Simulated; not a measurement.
## Rh_Be in Be3N2 (P6_3/mmc), charge −1

Aim: the structure, spin and electronic states of Rh_Be in Be3N2 (P6_3/mmc) with charge −1. The model is a cell of 120 host atoms with 1 Be taken out and 1 Rh put in.

Program: an electronic-structure code. Level of theory: plane-wave PAW DFT, PBEsol and r2SCAN; relaxation and single points of a defect supercell at fixed charge in a uniform background. Results are calculated unless marked as measured.

## (1) The structure

The cell holds 120 atoms: 71 Be, 48 N and 1 Rh. Its edges and angles: a = 9.829 Å, b = 9.829 Å, c = 9.710 Å, α = 90.0°, β = 90.0°, γ = 120.0°. It derives from Be3N2 (space group P6_3/mmc). Nearest the centre at fractional (0.500, 0.500, 0.750): Rh106 at 0.00 Å, N118 at 1.64 Å, N119 at 1.64 Å, N30 at 1.64 Å, Be94 at 2.34 Å, Be97 at 2.34 Å, Be9 at 2.34 Å, Be6 at 2.34 Å. The cell carries charge −1.

Screening for the image-charge correction: ε∞ = (4.54, 4.54, 5.47), ε0 = (11.71, 11.71, 32.82), computed on the host (DFPT, PBEsol).

The cell's shortest repeat is 9.7 Å.

The run is spin-polarised, with the moment locked to 2 μB.

## (2) Geometry, PBEsol

Each atom starts 0.05 Å or so off its site in a random direction: a symmetric start keeps its symmetry, and would miss off-centre moves and Jahn–Teller distortions. Forces are taken at one point at (¼, ¼, ¼). The cell holds 1 electron more than the neutral one, with a uniform background that keeps it neutral on the whole. The moment is locked at 2 μB to get this spin state; other moments, where tried, are runs of their own.

qm1_M2.relax/input.yaml

```yaml
crystal:
  lattice:
    - [8.51188336, 4.91433815, 0.0]
    - [-8.51188336, 4.91433815, 0.0]
    - [0.0, 0.0, 9.71005664]
  atoms:
    - { symbol: Be, position: [0.0, 0.33333333, 0.07824696] }
    - { symbol: Be, position: [0.16666667, 0.16666667, 0.07824696] }
    - { symbol: Be, position: [0.33333333, 0.0, 0.07824696] }
    - { symbol: Be, position: [0.0, 0.16666667, 0.57824696] }
    - { symbol: Be, position: [0.16666667, 0.0, 0.57824696] }
    - { symbol: Be, position: [0.33333333, 0.33333333, 0.57824696] }
    - { symbol: Be, position: [0.0, 0.16666667, 0.92175304] }
    - { symbol: Be, position: [0.16666667, 0.0, 0.92175304] }
    - { symbol: Be, position: [0.33333333, 0.33333333, 0.92175304] }
    - { symbol: Be, position: [0.0, 0.33333333, 0.42175304] }
    - { symbol: Be, position: [0.16666667, 0.16666667, 0.42175304] }
    - { symbol: Be, position: [0.33333333, 0.0, 0.42175304] }
    - { symbol: Be, position: [0.0, 0.0, 0.25] }
    - { symbol: Be, position: [0.16666667, 0.33333333, 0.25] }
    - { symbol: Be, position: [0.33333333, 0.16666667, 0.25] }
    - { symbol: Be, position: [0.0, 0.0, 0.75] }
    - { symbol: Be, position: [0.16666667, 0.33333333, 0.75] }
    - { symbol: Be, position: [0.33333333, 0.16666667, 0.75] }
    - { symbol: "N", position: [0.0, 0.0, 0.0] }
    - { symbol: "N", position: [0.16666667, 0.33333333, 0.0] }
    - { symbol: "N", position: [0.33333333, 0.16666667, 0.0] }
    - { symbol: "N", position: [0.0, 0.0, 0.5] }
    - { symbol: "N", position: [0.16666667, 0.33333333, 0.5] }
    - { symbol: "N", position: [0.33333333, 0.16666667, 0.5] }
    - { symbol: "N", position: [0.0, 0.33333333, 0.25] }
    - { symbol: "N", position: [0.16666667, 0.16666667, 0.25] }
    - { symbol: "N", position: [0.33333333, 0.0, 0.25] }
    - { symbol: "N", position: [0.0, 0.16666667, 0.75] }
    - { symbol: "N", position: [0.16666667, 0.0, 0.75] }
    - { symbol: "N", position: [0.33333333, 0.33333333, 0.75] }
    - { symbol: Be, position: [0.0, 0.83333333, 0.07824696] }
    - { symbol: Be, position: [0.16666667, 0.66666667, 0.07824696] }
    - { symbol: Be, position: [0.33333333, 0.5, 0.07824696] }
    - { symbol: Be, position: [0.0, 0.66666667, 0.57824696] }
    - { symbol: Be, position: [0.16666667, 0.5, 0.57824696] }
    - { symbol: Be, position: [0.33333333, 0.83333333, 0.57824696] }
    - { symbol: Be, position: [0.0, 0.66666667, 0.92175304] }
    - { symbol: Be, position: [0.16666667, 0.5, 0.92175304] }
    - { symbol: Be, position: [0.33333333, 0.83333333, 0.92175304] }
    - { symbol: Be, position: [0.0, 0.83333333, 0.42175304] }
    - { symbol: Be, position: [0.16666667, 0.66666667, 0.42175304] }
    - { symbol: Be, position: [0.33333333, 0.5, 0.42175304] }
    - { symbol: Be, position: [0.0, 0.5, 0.25] }
    - { symbol: Be, position: [0.16666667, 0.83333333, 0.25] }
    - { symbol: Be, position: [0.33333333, 0.66666667, 0.25] }
    - { symbol: Be, position: [0.0, 0.5, 0.75] }
    - { symbol: Be, position: [0.16666667, 0.83333333, 0.75] }
    - { symbol: Be, position: [0.33333333, 0.66666667, 0.75] }
    - { symbol: "N", position: [0.0, 0.5, 0.0] }
    - { symbol: "N", position: [0.16666667, 0.83333333, 0.0] }
    - { symbol: "N", position: [0.33333333, 0.66666667, 0.0] }
    - { symbol: "N", position: [0.0, 0.5, 0.5] }
    - { symbol: "N", position: [0.16666667, 0.83333333, 0.5] }
    - { symbol: "N", position: [0.33333333, 0.66666667, 0.5] }
    - { symbol: "N", position: [0.0, 0.83333333, 0.25] }
    - { symbol: "N", position: [0.16666667, 0.66666667, 0.25] }
    - { symbol: "N", position: [0.33333333, 0.5, 0.25] }
    - { symbol: "N", position: [0.0, 0.66666667, 0.75] }
    - { symbol: "N", position: [0.16666667, 0.5, 0.75] }
    - { symbol: "N", position: [0.33333333, 0.83333333, 0.75] }
    - { symbol: Be, position: [0.5, 0.33333333, 0.07824696] }
    - { symbol: Be, position: [0.66666667, 0.16666667, 0.07824696] }
    - { symbol: Be, position: [0.83333333, 0.0, 0.07824696] }
    - { symbol: Be, position: [0.5, 0.16666667, 0.57824696] }
    - { symbol: Be, position: [0.66666667, 0.0, 0.57824696] }
    - { symbol: Be, position: [0.83333333, 0.33333333, 0.57824696] }
    - { symbol: Be, position: [0.5, 0.16666667, 0.92175304] }
    - { symbol: Be, position: [0.66666667, 0.0, 0.92175304] }
    - { symbol: Be, position: [0.83333333, 0.33333333, 0.92175304] }
    - { symbol: Be, position: [0.5, 0.33333333, 0.42175304] }
    - { symbol: Be, position: [0.66666667, 0.16666667, 0.42175304] }
    - { symbol: Be, position: [0.83333333, 0.0, 0.42175304] }
    - { symbol: Be, position: [0.5, 0.0, 0.25] }
    - { symbol: Be, position: [0.66666667, 0.33333333, 0.25] }
    - { symbol: Be, position: [0.83333333, 0.16666667, 0.25] }
    - { symbol: Be, position: [0.5, 0.0, 0.75] }
    - { symbol: Be, position: [0.66666667, 0.33333333, 0.75] }
    - { symbol: Be, position: [0.83333333, 0.16666667, 0.75] }
    - { symbol: "N", position: [0.5, 0.0, 0.0] }
    - { symbol: "N", position: [0.66666667, 0.33333333, 0.0] }
    - { symbol: "N", position: [0.83333333, 0.16666667, 0.0] }
    - { symbol: "N", position: [0.5, 0.0, 0.5] }
    - { symbol: "N", position: [0.66666667, 0.33333333, 0.5] }
    - { symbol: "N", position: [0.83333333, 0.16666667, 0.5] }
    - { symbol: "N", position: [0.5, 0.33333333, 0.25] }
    - { symbol: "N", position: [0.66666667, 0.16666667, 0.25] }
    - { symbol: "N", position: [0.83333333, 0.0, 0.25] }
    - { symbol: "N", position: [0.5, 0.16666667, 0.75] }
    - { symbol: "N", position: [0.66666667, 0.0, 0.75] }
    - { symbol: "N", position: [0.83333333, 0.33333333, 0.75] }
    - { symbol: Be, position: [0.5, 0.83333333, 0.07824696] }
    - { symbol: Be, position: [0.66666667, 0.66666667, 0.07824696] }
    - { symbol: Be, position: [0.83333333, 0.5, 0.07824696] }
    - { symbol: Be, position: [0.5, 0.66666667, 0.57824696] }
    - { symbol: Be, position: [0.66666667, 0.5, 0.57824696] }
    - { symbol: Be, position: [0.83333333, 0.83333333, 0.57824696] }
    - { symbol: Be, position: [0.5, 0.66666667, 0.92175304] }
    - { symbol: Be, position: [0.66666667, 0.5, 0.92175304] }
    - { symbol: Be, position: [0.83333333, 0.83333333, 0.92175304] }
    - { symbol: Be, position: [0.5, 0.83333333, 0.42175304] }
    - { symbol: Be, position: [0.66666667, 0.66666667, 0.42175304] }
    - { symbol: Be, position: [0.83333333, 0.5, 0.42175304] }
    - { symbol: Be, position: [0.5, 0.5, 0.25] }
    - { symbol: Be, position: [0.66666667, 0.83333333, 0.25] }
    - { symbol: Be, position: [0.83333333, 0.66666667, 0.25] }
    - { symbol: Rh, position: [0.5, 0.5, 0.75], spin: 2.0 }
    - { symbol: Be, position: [0.66666667, 0.83333333, 0.75] }
    - { symbol: Be, position: [0.83333333, 0.66666667, 0.75] }
    - { symbol: "N", position: [0.5, 0.5, 0.0] }
    - { symbol: "N", position: [0.66666667, 0.83333333, 0.0] }
    - { symbol: "N", position: [0.83333333, 0.66666667, 0.0] }
    - { symbol: "N", position: [0.5, 0.5, 0.5] }
    - { symbol: "N", position: [0.66666667, 0.83333333, 0.5] }
    - { symbol: "N", position: [0.83333333, 0.66666667, 0.5] }
    - { symbol: "N", position: [0.5, 0.83333333, 0.25] }
    - { symbol: "N", position: [0.66666667, 0.66666667, 0.25] }
    - { symbol: "N", position: [0.83333333, 0.5, 0.25] }
    - { symbol: "N", position: [0.5, 0.66666667, 0.75] }
    - { symbol: "N", position: [0.66666667, 0.5, 0.75] }
    - { symbol: "N", position: [0.83333333, 0.83333333, 0.75] }
  host:
    repeats: [2, 2, 1]
    atoms:
      - { symbol: Be, position: [0.0, 0.66666667, 0.07824696] }
      - { symbol: Be, position: [0.33333333, 0.33333333, 0.07824696] }
      # ... 28 more atoms of the perfect host
total_charge: -1
basis:
  ecutwfc: 420
  xc_grid: 2
hamiltonian:
  xc: pbesol
kpoints:
  mp_grid: { grid: [1, 1, 1], shift: [0.25, 0.25, 0.25] }
magnetization:
  spin_polarized: true
  initial_magnetization: 2
  spin_locking: { lock_magnetization: hard }
scf:
  occupations: { method: fixed }
  max_iter: 80
output:
  forces: true
  charged_corrections:
    epsilon: [4.54, 4.54, 5.47]
    static_epsilon: [11.71, 11.71, 32.82]
    defect_position: [0.5, 0.5, 0.75]
relax:
  f_tol: 0.02
  max_steps: 80
  random_displacement: { amplitude: 0.05, seed: 6994 }
checkpoint:
  write: "../qm1_M2.relax.run"
  compress: false
  write_wavefunctions: true
  write_every: 100000
```

The run is started by

```sh
$ dft run input.yaml --threads 8 --pin off --max-ram 22609MiB --backend cpu --events-out ev --progress --plain --runs-dir out
```

Numbers of over 12 decimals in the logs are rounded to 6 here.

What it wrote:

```text
[... repeated set-up lines and file paths are left out, and long positions are rounded to six places ...]
Engine: dft, aarch64-unknown-linux-gnu
Pseudopotentials: kind: paw
Pseudopotential: Be, paw, valence charge 2, recommended cutoff 420 eV (normal), Be.paw
Pseudopotential: N, paw, valence charge 5, recommended cutoff 420 eV (normal), N.paw
Pseudopotential: Rh, paw, valence charge 17, recommended cutoff 420 eV (normal), Rh.paw
Functional definition: PBEsol
  exchange = pbesol_x
  correlation = pbesol_c
Crystal: 120 atoms, lattice volume = 812.349 Å³
Basis set: ecut = 420 eV, 15933 PW (Γ), exchange–correlation on 144×144×144 points (8 copies of the dense FFT grid, shifted against one another)
Bands: 321, of which v1, the nominal top of the filled ones, is band 200 counted from 1 (199 counted from 0)
Symmetry: 1 space group operations
k-points: 1
Non-local potential: Be, projectors of the file, l = 0: 2, l = 1: 2, l = 2: 1
Non-local potential: N, projectors of the file, l = 0: 2, l = 1: 2, l = 2: 1
Non-local potential: Rh, projectors of the file, l = 0: 3, l = 1: 2, l = 2: 2, l = 3: 1
PAW form: soft (Blöchl's): semilocal exchange-correlation on the pseudo side does not see the compensation charge
PAW frozen core: Be, regenerated for the run's functional, and the local potential with it (the file was generated under x = pbe(κ = 0.804, μ = 0.219515), c = pbe(β = 0.066725))
PAW frozen core: N, regenerated for the run's functional, and the local potential with it (the file was generated under x = pbe(κ = 0.804, μ = 0.219515), c = pbe(β = 0.066725))
PAW frozen core: Rh, regenerated for the run's functional, and the local potential with it (the file was generated under x = pbe(κ = 0.804, μ = 0.219515), c = pbe(β = 0.066725))
PAW one-centre angular grid: Be, 110 points (default); XC on 64 Gauss nodes
PAW one-centre angular grid: N, 110 points (default); XC on 64 Gauss nodes
PAW one-centre angular grid: Rh, 590 points (default); XC on 64 Gauss nodes
Initial density: superposition of atomic densities (chi_scale 0.1, normalization cell, long waves kept (reshape's long-wave potential 0.24 eV rms))
Starting moments: Σ|m| = 2 μB on 1 of 120 sites
Initial wavefunctions: pseudopotential atomic-orbital guess
Functional: x = pbesol(κ = 0.804, μ = 0.123457), c = pbesol(β = 0.046)
SCF iter   1: F=—  HF=-31064.404351 eV  |F-HF|=—  |Δ(HF+E_count)|=         —  Δρ=6.03e-2 (↑5.91e-2 ↓6.03e-2)  dr2=1.30e2  dr2_m=9.93e-1  M=2.000 μB ∫|m|=2.047 μB  β_m=0.30  ethr=3.10e-3  ⟨swp⟩=5.0  Hψ=2370  notcnv=0  defer=234
preconditioner: auto → Resta (q_TF=auto, 2.424 Å⁻¹)  ε∞=3.5  [insulator: Δε(μ)=1.435 eV  Ē_g=16.298 eV  n_scr=198 (ndim 8)  ℏωp=25.8 eV  f_vac=0.000  ε∞_Penn≈3.5]
spin=Collinear: Resta preconditioning applied to the charge; magnetization (m = ρ↑ − ρ↓) channel mixes plain (no charge-response kernel on spin).
SCF iter   2: F=—  HF=-31034.769035 eV  |F-HF|=—  |Δ(HF+E_count)|=    2.96e1  Δρ=3.21e-2 (↑3.15e-2 ↓3.21e-2)  dr2=3.54e1  dr2_m=5.59e-1  M=2.000 μB ∫|m|=2.048 μB  β_m=0.45  ethr=3.10e-3  ⟨swp⟩=2.5  Hψ=1067  notcnv=0  defer=231
SCF iter   3: F=—  HF=-31025.597931 eV  |F-HF|=—  |Δ(HF+E_count)|=    9.17e0  Δρ=1.30e-2 (↑1.25e-2 ↓1.30e-2)  dr2=2.94e0  dr2_m=1.30e-1  M=2.000 μB ∫|m|=2.044 μB  β_m=0.70  ethr=3.10e-3  ⟨swp⟩=3.0  Hψ=820  notcnv=0  defer=236
SCF iter   4: F=—  HF=-31025.191233 eV  |F-HF|=—  |Δ(HF+E_count)|=   4.07e-1  Δρ=3.07e-3 (↑3.07e-3 ↓2.61e-3)  dr2=3.03e-1  dr2_m=9.72e-4  M=2.000 μB ∫|m|=2.068 μB  β_m=0.61  ethr=7.35e-4  ⟨swp⟩=2.0  Hψ=869  notcnv=0  defer=234
SCF iter   5: F=—  HF=-31025.167441 eV  |F-HF|=—  |Δ(HF+E_count)|=   2.38e-2  Δρ=2.29e-3 (↑2.29e-3 ↓1.08e-3)  dr2=1.92e-1  dr2_m=4.83e-3  M=2.000 μB ∫|m|=2.080 μB  β_m=0.57  ethr=7.56e-5  ⟨swp⟩=3.0  Hψ=832  notcnv=0  defer=237
SCF iter   6: F=—  HF=-31025.149814 eV  |F-HF|=—  |Δ(HF+E_count)|=   1.76e-2  Δρ=6.43e-4 (↑6.43e-4 ↓5.45e-4)  dr2=1.08e-2  dr2_m=2.53e-4  M=2.000 μB ∫|m|=2.072 μB  β_m=0.70  ethr=4.80e-5  ⟨swp⟩=2.0  Hψ=670  notcnv=0  defer=238
SCF iter   7: F=—  HF=-31025.151016 eV  |F-HF|=—  |Δ(HF+E_count)|=   1.20e-3  Δρ=2.17e-4 (↑2.04e-4 ↓2.17e-4)  dr2=1.09e-3  dr2_m=6.29e-6  M=2.000 μB ∫|m|=2.071 μB  β_m=0.68  ethr=2.71e-6  ⟨swp⟩=2.0  Hψ=798  notcnv=0  defer=238
SCF iter   8: F=—  HF=-31025.151094 eV  |F-HF|=—  |Δ(HF+E_count)|=   7.76e-5  Δρ=1.67e-4 (↑1.67e-4 ↓5.33e-5)  dr2=7.87e-4  dr2_m=3.83e-5  M=2.000 μB ∫|m|=2.071 μB  β_m=0.80  ethr=2.72e-7  ⟨swp⟩=2.5  Hψ=802  notcnv=0  defer=236
SCF iter   9: F=—  HF=-31025.151052 eV  |F-HF|=—  |Δ(HF+E_count)|=   4.22e-5  Δρ=6.21e-5 (↑6.21e-5 ↓2.16e-5)  dr2=7.96e-5  dr2_m=5.99e-6  M=2.000 μB ∫|m|=2.072 μB  β_m=0.68  ethr=1.97e-7  ⟨swp⟩=3.5  Hψ=767  notcnv=0  defer=236
SCF iter  10: F=—  HF=-31025.151045 eV  |F-HF|=—  |Δ(HF+E_count)|=   6.50e-6  Δρ=2.80e-5 (↑2.80e-5 ↓5.10e-6)  dr2=1.52e-5  dr2_m=1.32e-6  M=2.000 μB ∫|m|=2.072 μB  β_m=0.77  ethr=1.99e-8  ⟨swp⟩=2.0  Hψ=447  notcnv=0  defer=236
SCF iter  11: F=-31025.151044 eV  HF=-31025.151044 eV  |F-HF|=2.39e-7  |Δ(HF+E_count)|=   1.03e-6  Δρ=3.32e-6 (↑3.32e-6 ↓3.32e-6)  dr2=3.38e-7  dr2_m=2.73e-9  M=2.000 μB ∫|m|=2.072 μB  ethr=2.50e-9  ⟨swp⟩=3.5  Hψ=1305  notcnv=0
SCF 1 converged in 11 iterations: F = -31025.151044 eV  dr2 = 3.38e-7
  greatest PAW one-centre occupation: 1.002 electrons in one spin orbital (limit 2), on the Rh atom at site 105 (counted from 0), in its partial waves of l = 1
relax step   1: F+E_penalty+E_count = -31025.15104380 eV  Δ(F+E_penalty+E_count) = +0.000e0 eV  max|allowed force component| = 2.106e1 eV/Å  Δτ_max = 0.0000 Å  (11 SCF iters, dr2 threshold 1.00e-5 eV, accepted)
[...]
relax step   2: F+E_penalty+E_count = -31034.11316696 eV  Δ(F+E_penalty+E_count) = -8.962e0 eV  max|allowed force component| = 7.899e0 eV/Å  Δτ_max = 0.1830 Å  (6 SCF iters, dr2 threshold 1.00e-4 eV, accepted)
relax step   3: F+E_penalty+E_count = -31036.73469231 eV  Δ(F+E_penalty+E_count) = -2.622e0 eV  max|allowed force component| = 6.922e-1 eV/Å  Δτ_max = 0.2000 Å  (6 SCF iters, dr2 threshold 1.00e-4 eV, accepted)
relax step   4: F+E_penalty+E_count = -31036.82833181 eV  Δ(F+E_penalty+E_count) = -9.364e-2 eV  max|allowed force component| = 1.279e-1 eV/Å  Δτ_max = 0.0495 Å  (5 SCF iters, dr2 threshold 2.99e-5 eV, accepted)
relax step   5: F+E_penalty+E_count = -31036.83104557 eV  Δ(F+E_penalty+E_count) = -2.714e-3 eV  max|allowed force component| = 1.866e-2 eV/Å  Δτ_max = 0.0084 Å  (5 SCF iters, dr2 threshold 1.02e-6 eV, accepted)
[...]
relax step   6: F+E_penalty+E_count = -31036.83104567 eV  Δ(F+E_penalty+E_count) = -1.042e-7 eV  max|allowed force component| = 1.870e-2 eV/Å  Δτ_max = 0.0000 Å  (3 SCF iters, accepted)
NSCF: frozen V_eff on 1 k-points
the band table was solved once a step of the walk had ended and its energy, with any forces and stress, was formed, with the checks that follow a solve (3360 applications of the Hamiltonian). They found nothing against the state; [...]
SCF converged after 3 iterations
Magnetization: 2.0000 μB (201.0000 up, 199.0000 down)
Absolute magnetization: 2.0664 μB (∫|ρ↑−ρ↓|, with the PAW one-centre terms)
Spin contamination: 0.0035 ħ² per cell (⟨S²⟩ above its minimum at these occupations)
Per-site moments (μB) at R_I (Å): [(-5.614700747712507e-5, 0.686934), (1.3505574238378899e-5, 0.688070), (-5.787459035793083e-5, 0.686999), [... 117 left out ...]
Free energy (F): -31036.831046 eV
Harris-Foulkes:  -31036.831046 eV  (|F-HF|=5.66e-8)
Internal energy: -31036.831046 eV  (E = F + TS)
E sigma→0 (E₀):  -31036.831046 eV
Fermi energy:    10.190647 (↑ 10.190647, ↓ 10.089632) eV
--- Per-component energies (eV) ---
  E_band       = 503.390295
  E_kinetic    = 8569.773196
  E_local      = -12870.678897  (includes V_loc(G=0)·N_el)
  E_nonlocal   = 2884.487066
  E_hartree    = 4376.330207
  E_xc         = -4554.447405
  E_vxc        = -5514.003707  (∫ρ·V_xc dr)
  E_paw        = -13493.094390  (= ΣΔE_a)
  E_vpaw       = -1318.867752  (= ΣTr[D̂ρ^β])
  E_aug_tail   = 0.005545  (compensation charges beyond the density's cutoff)
  E_ewald      = -15951.508036
  E_core_change = 2.301668  (= ΣΔE_core)
  E_smearing   = -0.000000  (= −TS)
  E_closure    = 0.000000  (closes the sum)
  E_deformation_potential = -19.015925  (in the stress; not in F)
  Σ components = -31036.831046   (vs F -31036.831046, Δ=0.00e0)
--- Forces (eV/Å), atoms counted from 1 ---
  atom   1  Be    -0.00195278    -0.00018448     0.00149359
  atom   2  Be     0.00121293     0.00520101     0.00220003
  [... 3 atoms left out ...]
  atom   6  Be     0.00097505     0.00990950    -0.00247859
  [... 2 atoms left out ...]
  atom   9  Be     0.00046738    -0.00383627     0.00379103
  [... 20 atoms left out ...]
  atom  30  N     -0.00291637     0.00846234    -0.00576464
  [... 63 atoms left out ...]
  atom  94  Be    -0.00241014     0.00098908     0.00553360
  atom  95  Be     0.00352565     0.00247004     0.00221085
  [... 1 atom left out ...]
  atom  97  Be    -0.00463784     0.00383678    -0.00109941
  atom  98  Be    -0.00123186     0.00105479     0.00204939
  [... 7 atoms left out ...]
  atom 106  Rh     0.00550190     0.01869838    -0.00036308
  [... 11 atoms left out ...]
  atom 118  N      0.00355159    -0.01141796     0.00330843
  atom 119  N     -0.00944668    -0.01173318     0.00014722
  [... 1 atom left out ...]
  max |Σ_I F_I| component: 8.26e-6 eV/Å
--- Charged-cell corrections in eV (Makov–Payne, q = -1.000 e, ε = [11.710, 11.710, 32.820]) ---
  F (periodic)     = -31036.831046  (uncorrected; the corrections below are reported, never added to it)
  E_corr1          = +0.124288  (monopole, q²α_M/2ε̄L, of the cell on which ε is isotropic)
  F Makov-Payne    = -31036.706758  (F + E_corr1; no measured alignment; for a localised charge, not one spread in a band: unchecked)
  no potential alignment in this run, which stands beside a crystal: run the host's input off dft write-host-input, and read the two finished runs by dft place-levels (neither reads a slab, a wire or a sheet, whose cell leaves a vacuum)
--- Band table (eV) ---
  k-point 0 ↑: bands = ["-68.4888", "-36.9116", "-36.9106", "-35.8210", [... 313 left out ...] "19.7965", "19.8694", "19.8834", "19.9354"]
  k-point 0 ↓: bands = ["-67.6830", "-35.8502", "-35.8492", "-35.4817", [... 313 left out ...] "19.8094", "19.8896", "19.8985", "19.9455"]
--- Relaxed structure (6 steps of the walk, 6 accepted, 0 SCFs on fresh bases) ---
  F+E_penalty+E_count = -31036.83104567 eV   max|allowed force component| = 1.870e-2 eV/Å
  atoms:
    - { symbol: Be, position: [-0.000483, 0.333210, 0.078721] }
    - { symbol: Be, position: [0.166191, 0.166662, 0.078341] }
    [... 3 atoms left out ...]
    - { symbol: Be, position: [0.330235, 0.330567, 0.579907] }
    [... 2 atoms left out ...]
    - { symbol: Be, position: [0.329610, 0.330482, 0.920690] }
    [... 20 atoms left out ...]
    - { symbol: N, position: [0.299305, 0.299895, 0.750380] }
    [... 63 atoms left out ...]
    - { symbol: Be, position: [0.498940, 0.668894, 0.579622] }
    - { symbol: Be, position: [0.668347, 0.500021, 0.579758] }
    [... 1 atom left out ...]
    - { symbol: Be, position: [0.499462, 0.669029, 0.920469] }
    - { symbol: Be, position: [0.668508, 0.499548, 0.920514] }
    [... 7 atoms left out ...]
    - { symbol: Rh, position: [0.499227, 0.499837, 0.750415] }
    [... 11 atoms left out ...]
    - { symbol: N, position: [0.499131, 0.699708, 0.749956] }
    - { symbol: N, position: [0.699131, 0.499726, 0.750157] }
    [... 1 atom left out ...]
```

Elapsed: 97 s, on 8 threads of Arm Neoverse V2, shared host; peak memory 3.1 GiB; 12 min of CPU time.

[end of part 1 of 3]

[Logs are printed without paths, hosts, clocks, repeated set-up lines and the standing remarks that a program may print on its own settings, such as how far it seeks lower states.]

[Hosts, paths, dates, database ids (printed as entryN), source tags and the programs' standing remarks are cut or masked in the printed files.]

[A defect's name tells the site on which it was built; relaxed atoms can leave that site.]

[For some hosts the program warned that the k-mesh of the response run may be too coarse for force constants and the static dielectric constant; such warnings are not shown here.]
